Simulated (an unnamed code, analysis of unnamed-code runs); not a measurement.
# MgSc2S4 (Fd-3m), nudged elastic band: Mg_i by the interstitialcy path (q = +2)

Aim: the barrier of one jump in MgSc2S4 (Fd-3m) at charge +2: Mg_i by the interstitialcy path. The model is a cell of 56 host atoms with 1 Mg put in; Mg is the atom that moves.

Method: plane-wave PAW DFT, PBEsol; nudged elastic band between two relaxed defect structures at fixed charge in a uniform background, in the unnamed code.

Report form: the programs' logs are mostly left out.

In doubt: the saddle or end points were not verified (step 4), which bears on barriers.

## Step 1: The structure

The cell holds 57 atoms: 9 Mg, 16 Sc and 32 S. Its edges and angles: a = 10.581 Å, b = 10.581 Å, c = 10.581 Å, α = 90.0°, β = 90.0°, γ = 90.0°. It derives from MgSc2S4 (space group Fd-3m). Nearest the centre at fractional (0.250, 0.250, 0.129): Mg5 at 1.28 Å, Mg57 at 1.28 Å, S53 at 2.00 Å, S25 at 2.00 Å, Sc17 at 3.27 Å, Sc21 at 3.27 Å, S29 at 3.28 Å, S49 at 3.28 Å. The cell carries charge +2.

The cell's shortest repeat is 10.6 Å.

## Step 2: Relaxation of the start point, charge +2

A barrier is counted from a minimum, so both ends are relaxed first. Small random displacements break the symmetry of the ideal sites, so that the defect can distort if it gains by it. The charge of +2 is set by the electron count, and a uniform background keeps the cell neutral.

The input, qp2.start/input.yaml:

```yaml
crystal:
  lattice:
    - [10.5807131, 0.0, 0.0]
    - [0.0, 10.5807131, 0.0]
    - [0.0, 0.0, 10.5807131]
  atoms:
    - { symbol: Mg, position: [0.0, 0.0, 0.0] }
    - { symbol: Mg, position: [0.0, 0.5, 0.5] }
    - { symbol: Mg, position: [0.5, 0.0, 0.5] }
    - { symbol: Mg, position: [0.5, 0.5, 0.0] }
    - { symbol: Mg, position: [0.25, 0.25, 0.25] }
    - { symbol: Mg, position: [0.25, 0.75, 0.75] }
    - { symbol: Mg, position: [0.75, 0.25, 0.75] }
    - { symbol: Mg, position: [0.75, 0.75, 0.25] }
[... 45 atom lines left out ...]
    - { symbol: S, position: [0.11691721, 0.88308279, 0.61691721] }
    - { symbol: S, position: [0.61691721, 0.38308279, 0.61691721] }
    - { symbol: S, position: [0.61691721, 0.88308279, 0.11691721] }
    - { symbol: Mg, position: [0.25, 0.25, 0.007651] }
total_charge: 2
basis:
  ecutwfc: 420
  xc_grid: 2
hamiltonian:
  xc: pbesol
kpoints:
  mp_grid: { grid: [1, 1, 1], shift: [0.25, 0.25, 0.25] }
scf:
  occupations: { method: fixed }
  max_iter: 100
output:
  forces: true
relax:
  f_tol: 0.02
  max_steps: 70
  random_displacement: { amplitude: 0.03, seed: 9671 }
```

Run with:

```
dft run input.yaml --threads 32 --pin off --max-ram 84787MiB --backend cuda --events-out ev --progress --plain --runs-dir out --max-vram 78GiB
```

The job ended after 5.5 s (1 × NVIDIA GB200 with 32 threads of Arm Neoverse V2, shared host; peak memory 1.3 GiB; 18 s of CPU time).

Relaxation path:

| step | energy less that of the first step (eV) | largest force component (eV/Å) |
| --- | --- | --- |
| 1 | 0.0000 | 3.4383 |
| 2 | -2.2397 | 1.6520 |
| 3 | -2.9961 | 0.4556 |
| 4 | -2.9930 | 0.4119 |
| 5 | -3.1013 | 0.1149 |
| 6 | -3.1105 | 0.3469 |
| 7 | -3.1158 | 0.0661 |
| 8 | -3.1185 | 0.0173 |

Relaxation step 4 was tried and not accepted.

The atoms that moved most (Å, from the sites as typed, ahead of the random displacement, the mean shift of all atoms taken out):

| atom | dx | dy | dz | length |
| --- | --- | --- | --- | --- |
| Mg5 | 0.002 | 0.001 | 0.458 | 0.458 |
| Sc17 | 0.176 | -0.175 | -0.353 | 0.431 |
| Sc21 | -0.175 | 0.176 | -0.351 | 0.430 |
| S33 | -0.017 | 0.014 | -0.196 | 0.197 |
| S45 | 0.014 | -0.017 | -0.195 | 0.196 |
| Mg57 | -0.004 | -0.005 | 0.194 | 0.195 |
| S25 | 0.008 | -0.003 | 0.183 | 0.183 |
| S53 | -0.003 | 0.008 | 0.181 | 0.181 |

Neighbours of Mg57 at the end:

```
atom  distance (Å)
 S25         2.303
 S53         2.303
 S29         2.397
 S49         2.400
 Mg5         2.827
Sc17         2.879
Sc21         2.880
 Mg1         3.757
 Mg4         3.766
```

Read from the output:

```
free energy                                                                                       : -79423.5210 eV
r.m.s. move of the farther half of the atoms                                                      : 0.07390 Å
largest move from the ideal geometry of this structure, a common shift of the far atoms taken out : 0.4533 Å
```

The relaxation gained 3.119 eV and ended with a largest force component of 0.017 eV/Å.

## Step 3: Relaxation of the end point, charge +2

The end point is relaxed in the same cell and settings, so that the two energies compare. Atoms more than 3.2 Å from the middle of the hop start where the first relaxation left them, the nearer ones on or close to their ideal places, with small random displacements.

The input, qp2.end/input.yaml:

```yaml
crystal:
  lattice:
    - [10.5807131, 0.0, 0.0]
    - [0.0, 10.5807131, 0.0]
    - [0.0, 0.0, 10.5807131]
  atoms:
    - { symbol: Mg, position: [-0.00075622, -0.00079994, 0.00034204] }
    - { symbol: Mg, position: [-0.00621946, 0.50638029, 0.49649304] }
[... 1 atom line left out ...]
    - { symbol: Mg, position: [0.50050048, 0.50047075, 0.00036074] }
    - { symbol: Mg, position: [0.25, 0.25, 0.4923] }
[... 11 atom lines left out ...]
    - { symbol: Sc, position: [0.39167937, 0.1084762, 0.8431561] }
[... 3 atom lines left out ...]
    - { symbol: Sc, position: [0.10845675, 0.39166994, 0.8432737] }
[... 3 atom lines left out ...]
    - { symbol: S, position: [0.38308279, 0.11691721, 0.11691721] }
[... 3 atom lines left out ...]
    - { symbol: S, position: [0.36257667, 0.36250986, 0.86695198] }
[... 7 atom lines left out ...]
    - { symbol: S, position: [0.10788649, 0.10794067, 0.38461633] }
[... 3 atom lines left out ...]
    - { symbol: S, position: [0.39221382, 0.39222068, 0.38517017] }
[... 7 atom lines left out ...]
    - { symbol: S, position: [0.13675749, 0.13669693, 0.8662735] }
[... 3 atom lines left out ...]
    - { symbol: S, position: [0.11691721, 0.38308279, 0.11691721] }
[... 3 atom lines left out ...]
    - { symbol: Mg, position: [0.25, 0.25, 0.25] }
total_charge: 2
basis:
  ecutwfc: 420
  xc_grid: 2
hamiltonian:
  xc: pbesol
kpoints:
  mp_grid: { grid: [1, 1, 1], shift: [0.25, 0.25, 0.25] }
scf:
  occupations: { method: fixed }
  max_iter: 100
output:
  forces: true
relax:
  f_tol: 0.02
  max_steps: 70
  random_displacement: { amplitude: 0.01, seed: 9671 }
```

Wall time 4.3 s (1 × NVIDIA GB200 with 32 threads); peak memory 1.3 GiB.

Step by step:

| step | energy less that of the first step (eV) | largest force component (eV/Å) |
| --- | --- | --- |
| 1 | 0.0000 | 4.7693 |
| 2 | -3.0359 | 2.2835 |
| 3 | -3.8326 | 0.4163 |
| 4 | -3.9769 | 0.2698 |
| 5 | -4.0087 | 0.0855 |
| 6 | -4.0142 | 0.0207 |
| 7 | -4.0147 | 0.0175 |

The atoms that moved most (Å, from the sites as typed, ahead of the random displacement):

| atom | dx | dy | dz | length |
| --- | --- | --- | --- | --- |
| Mg57 | 0.007 | 0.008 | -0.462 | 0.463 |
| Sc13 | 0.124 | 0.124 | 0.408 | 0.444 |
| Sc17 | -0.125 | 0.119 | 0.396 | 0.432 |
| Sc21 | 0.119 | -0.125 | 0.394 | 0.430 |
| Sc9 | -0.118 | -0.119 | 0.377 | 0.413 |
| S41 | -0.088 | -0.087 | -0.217 | 0.250 |
| S37 | 0.089 | 0.089 | -0.195 | 0.232 |
| S29 | 0.027 | 0.028 | 0.200 | 0.203 |

Neighbours of Mg57 at the end:

```csv
atom,distance (Å)
S53,2.329
S25,2.330
S41,2.604
S37,2.628
Mg5,2.826
S29,3.799
S49,3.830
Sc17,3.958
Sc21,3.959
```

This step gave:

```yaml
free_energy: -79423.5004 eV
r_m_s_move_of_the_farther_half_of_the_atoms: 0.1236 Å
largest_move_from_the_ideal_geometry_of_this_structure_a_common_shift_of_the_far_atoms_taken_out: 0.4550 Å
```

The relaxation gained 4.015 eV and ended with a largest force component of 0.018 eV/Å. The end lies 0.021 eV above the start.

## Step 4: Nudged elastic band, charge +2

5 movable images are laid between the ends on a pair-potential path, which keeps atoms from colliding in the first guess. Each image feels the true force across the path and a spring force along it. The highest image is set to climb to the top of the path.

This step: plane-wave PAW DFT, PBEsol; nudged elastic band between two relaxed defect structures at fixed charge in a uniform background.

The input, qp2.neb/input.yaml:

```yaml
crystal:
  lattice:
    - [10.5807131, 0.0, 0.0]
    - [0.0, 10.5807131, 0.0]
    - [0.0, 0.0, 10.5807131]
  atoms:
    - { symbol: Mg, position: [-0.00062758, -0.00060542, -0.00114633] }
    - { symbol: Mg, position: [-0.00609082, 0.50657481, 0.49500467] }
    - { symbol: Mg, position: [0.50651453, -0.0060547, 0.49501841] }
    - { symbol: Mg, position: [0.50062912, 0.50066527, -0.00112762] }
    - { symbol: Mg, position: [0.2503563, 0.25029286, 0.29324009] }
    - { symbol: Mg, position: [0.25017706, 0.75040433, 0.74777338] }
    - { symbol: Mg, position: [0.75032373, 0.25020338, 0.74775775] }
    - { symbol: Mg, position: [0.7500179, 0.75006173, 0.24715386] }
    - { symbol: Sc, position: [0.12028322, 0.1203856, 0.61887971] }
    - { symbol: Sc, position: [0.12655808, 0.62857113, 0.12670858] }
    - { symbol: Sc, position: [0.62852573, 0.12662865, 0.12674798] }
    - { symbol: Sc, position: [0.6268033, 0.62684407, 0.62573677] }
    - { symbol: Sc, position: [0.37992329, 0.38002478, 0.61911207] }
    - { symbol: Sc, position: [0.37421674, 0.87158949, 0.12697299] }
    - { symbol: Sc, position: [0.87152118, 0.3742859, 0.12695453] }
    - { symbol: Sc, position: [0.8734122, 0.87345754, 0.62511884] }
    - { symbol: Sc, position: [0.39180801, 0.10867072, 0.84166773] }
    - { symbol: Sc, position: [0.37903635, 0.6318784, 0.37606916] }
    - { symbol: Sc, position: [0.86880597, 0.12125861, 0.3753252] }
    - { symbol: Sc, position: [0.87201363, 0.6283526, 0.87838628] }
    - { symbol: Sc, position: [0.10858539, 0.39186446, 0.84178533] }
    - { symbol: Sc, position: [0.12116197, 0.86890484, 0.37537959] }
    - { symbol: Sc, position: [0.63184595, 0.37909595, 0.3760785] }
    - { symbol: Sc, position: [0.62827005, 0.87208597, 0.87839391] }
    - { symbol: S, position: [0.38399444, 0.11680339, 0.13419522] }
    - { symbol: S, position: [0.38458104, 0.61775527, 0.61841763] }
    - { symbol: S, position: [0.88219349, 0.11574235, 0.61794949] }
    - { symbol: S, position: [0.88565302, 0.61508068, 0.11884754] }
    - { symbol: S, position: [0.36270531, 0.36270438, 0.86546361] }
    - { symbol: S, position: [0.36368677, 0.86945728, 0.36681649] }
    - { symbol: S, position: [0.86939513, 0.36377393, 0.3667847] }
    - { symbol: S, position: [0.86725135, 0.86730602, 0.86752961] }
    - { symbol: S, position: [0.36545691, 0.1346223, 0.6145518] }
    - { symbol: S, position: [0.36768648, 0.63222733, 0.13320923] }
    - { symbol: S, position: [0.86810291, 0.13317544, 0.13273725] }
    - { symbol: S, position: [0.86748372, 0.63273509, 0.6369628] }
    - { symbol: S, position: [0.10801513, 0.10813519, 0.38312796] }
    - { symbol: S, position: [0.11631596, 0.62048469, 0.88337185] }
    - { symbol: S, position: [0.62040153, 0.11637781, 0.88342761] }
    - { symbol: S, position: [0.61998236, 0.62005411, 0.38473261] }
    - { symbol: S, position: [0.39234247, 0.3924152, 0.38368181] }
    - { symbol: S, position: [0.38392292, 0.88017689, 0.88398518] }
    - { symbol: S, position: [0.880081, 0.38395773, 0.8839355] }
    - { symbol: S, position: [0.88037371, 0.88046456, 0.38426733] }
    - { symbol: S, position: [0.13452665, 0.36555345, 0.61461188] }
    - { symbol: S, position: [0.13311126, 0.86815549, 0.13278889] }
    - { symbol: S, position: [0.63217002, 0.36776401, 0.13322598] }
    - { symbol: S, position: [0.63269614, 0.8675286, 0.63697791] }
    - { symbol: S, position: [0.13688613, 0.13689145, 0.86478513] }
    - { symbol: S, position: [0.13648827, 0.63124941, 0.36695626] }
    - { symbol: S, position: [0.63114879, 0.13653417, 0.36699076] }
    - { symbol: S, position: [0.63298456, 0.63305363, 0.86815551] }
    - { symbol: S, position: [0.11676935, 0.38403093, 0.13402519] }
    - { symbol: S, position: [0.11569129, 0.88226264, 0.61798723] }
    - { symbol: S, position: [0.61766942, 0.38464332, 0.61842418] }
    - { symbol: S, position: [0.61502427, 0.88572086, 0.11887404] }
    - { symbol: Mg, position: [0.24972638, 0.24969374, 0.02601376] }
total_charge: 2
basis:
  ecutwfc: 420
  xc_grid: 2
hamiltonian:
  xc: pbesol
kpoints:
  mp_grid: { grid: [1, 1, 1], shift: [0.25, 0.25, 0.25] }
scf:
  occupations: { method: fixed }
  max_iter: 100
output:
  forces: true
neb:
  images: 5
  f_tol: 0.04
  climbing: true
  initial_path: idpp
  max_iterations: 45
  order_check: false
  final_atoms:
    - { symbol: Mg, position: [-0.00557948, -0.00557489, 0.00156139] }
    - { symbol: Mg, position: [-0.00019687, 0.50077754, 0.4982307] }
[... 1 atom line left out ...]
    - { symbol: Mg, position: [0.50663752, 0.50663791, 0.00232577] }
    - { symbol: Mg, position: [0.25108956, 0.25080831, 0.47065683] }
[... 11 atom lines left out ...]
    - { symbol: Sc, position: [0.38012463, 0.11998379, 0.87787629] }
[... 3 atom lines left out ...]
    - { symbol: Sc, position: [0.11997973, 0.38012117, 0.87779688] }
[... 3 atom lines left out ...]
    - { symbol: S, position: [0.3918636, 0.10788629, 0.11337863] }
[... 3 atom lines left out ...]
    - { symbol: S, position: [0.36540371, 0.36541031, 0.88311708] }
[... 7 atom lines left out ...]
    - { symbol: S, position: [0.11659782, 0.11660763, 0.36350571] }
[... 3 atom lines left out ...]
    - { symbol: S, position: [0.38420015, 0.3842133, 0.36196517] }
[... 7 atom lines left out ...]
    - { symbol: S, position: [0.13487688, 0.13488052, 0.88097676] }
[... 3 atom lines left out ...]
    - { symbol: S, position: [0.10787745, 0.39187288, 0.11331] }
[... 3 atom lines left out ...]
    - { symbol: Mg, position: [0.25096772, 0.25101427, 0.2036037] }
```

The job ended after 32 s (1 × NVIDIA GB200 with 32 threads; peak memory 2 GiB).

The path, image by image:

```
image  path (Å)  energy (eV)    Mg57: x, y, z (Å)
    0     0.000       0.0000  2.642, 2.642, 0.275
    1     0.426       0.0210  2.630, 2.636, 0.324
    2     1.643      -0.4380  2.625, 2.656, 0.561
    3     2.860      -0.8310  1.913, 2.033, 1.117
    4     4.076      -0.7100  1.630, 1.739, 1.510
    5     5.293      -0.2320  1.946, 1.946, 1.679
    6     6.510       0.0210  2.655, 2.656, 2.154
```

Numbers from this step:

* free energy: -79423.5002 eV
* barrier forward: 0.02078 eV
* barrier backward: 2.02e-4 eV
* end less start: 0.02057 eV
* hop length: 1.879 Å

Track of the atom that was set to move:

```
image  x (Å)  y (Å)  z (Å)  nearest neighbour  distance (Å)
    0  2.642  2.642  0.275                  S         2.303
    1   2.63  2.636  0.324                  S         2.289
    2  2.625  2.656  0.561                  S         2.275
    3  1.913  2.033  1.117                  S         2.324
    4   1.63  1.739   1.51                  S         2.429
    5  1.946  1.946  1.679                  S         2.363
    6  2.655  2.656  2.154                  S         2.329
```

The band met its tolerance of 0.04 eV/Å after 21 iterations, with image 1 on top (the start counts as 0). Mg57, which moves farthest between the ends, has 4 S at 2.30 to 2.40 Å nearest at the start and 4 S at 2.29 to 2.42 Å at the top. An image after the top lies under the end, so a lower structure than the end lies on the path. In at least one step between neighbouring images a covalent bond changes partner or an atom goes far. The images sample such a step coarsely, so the top may lie higher.

## Step 5: Single point at the start point, PBEsol, denser k-mesh

Three single points on a mesh of more k-points (start, top, end) test the sampling. The start is shown; top and end are run alike.

This step: plane-wave PAW DFT, PBEsol; single point of a defect supercell on a structure of the PBEsol path.

The input, qp2.start.mesh/input.yaml:

```yaml
crystal:
  lattice:
    - [10.5807131, 0.0, 0.0]
    - [0.0, 10.5807131, 0.0]
    - [0.0, 0.0, 10.5807131]
  atoms:
    - { symbol: Mg, position: [-0.00062758, -0.00060542, -0.00114633] }
    - { symbol: Mg, position: [-0.00609082, 0.50657481, 0.49500467] }
[... 1 atom line left out ...]
    - { symbol: Mg, position: [0.50062912, 0.50066527, -0.00112762] }
    - { symbol: Mg, position: [0.2503563, 0.25029286, 0.29324009] }
[... 11 atom lines left out ...]
    - { symbol: Sc, position: [0.39180801, 0.10867072, 0.84166773] }
[... 3 atom lines left out ...]
    - { symbol: Sc, position: [0.10858539, 0.39186446, 0.84178533] }
[... 3 atom lines left out ...]
    - { symbol: S, position: [0.38399444, 0.11680339, 0.13419522] }
[... 3 atom lines left out ...]
    - { symbol: S, position: [0.36270531, 0.36270438, 0.86546361] }
[... 7 atom lines left out ...]
    - { symbol: S, position: [0.10801513, 0.10813519, 0.38312796] }
[... 3 atom lines left out ...]
    - { symbol: S, position: [0.39234247, 0.3924152, 0.38368181] }
[... 7 atom lines left out ...]
    - { symbol: S, position: [0.13688613, 0.13689145, 0.86478513] }
[... 3 atom lines left out ...]
    - { symbol: S, position: [0.11676935, 0.38403093, 0.13402519] }
[... 3 atom lines left out ...]
    - { symbol: Mg, position: [0.24972638, 0.24969374, 0.02601376] }
total_charge: 2
basis:
  ecutwfc: 420
  xc_grid: 2
hamiltonian:
  xc: pbesol
kpoints:
  mp_grid: { grid: [2, 2, 2], shift: [0.5, 0.5, 0.5] }
scf:
  occupations: { method: fixed }
  max_iter: 100
output:
  forces: true
  eigenvalues: true
checkpoint:
  write: "../qp2.start.mesh.run"
  compress: false
  write_wavefunctions: false
  write_every: 100000
```

The job ended after 2.1 s (1 × NVIDIA GB200 with 32 threads; peak memory 1.3 GiB; 5.2 s of CPU time).

This step gave:

```yaml
free_energy: -79423.5095 eV
```

## Step 6: Barrier from single points, PBEsol, denser k-mesh

Analysis of the runs above: barrier from PBEsol single points on the PBEsol path.

It gives:

- barrier forward: 0.02000 eV
- barrier backward: 0.01992 eV
- end less start: 7.82e-5 eV

This gives 0.020 eV against the band's 0.021 eV (backward 0.020 against 0.000 eV). This mesh holds only the band's own point and its sign variants, so it tests the average over those and no finer sampling.

## Step 7: Outcome

| Quantity | Value |
| --- | --- |
| barrier forward | 0.02 eV (in doubt, see below) |
| barrier backward | 0.00 eV |
| end less start | 0.02 eV |
| hop length | 1.88 Å |
| band iterations, as the log counts them | 21 |
| barrier from single points, PBEsol, denser k-mesh | 0.02 eV (in doubt, see below) |

The top of the band lies 0.02 eV above the start and 0.00 eV above the end. An image after the top lies under the end, so a lower structure than the end lies on the path. In at least one step between neighbouring images a covalent bond changes partner or an atom goes far. The images sample such a step coarsely, so the top may lie higher. On the mesh of more k-points the top lies 0.02 eV above the start and 0.02 eV above the end, so the band's own sampling is not converged. The order of the top as a saddle was not checked for all atoms, so a bent path could be lower. No image-charge correction is applied; it largely cancels along a path if the charge stays localised alike. Keep in mind: one k-point off the zone centre stands for the whole zone.

[Logs are printed without paths, hosts, clocks, repeated set-up lines and the standing remarks that a program may print on its own settings, such as how far it seeks lower states.]

[Hosts, paths, dates, database ids (printed as entryN), source tags and the programs' standing remarks are cut or masked in the printed files.]
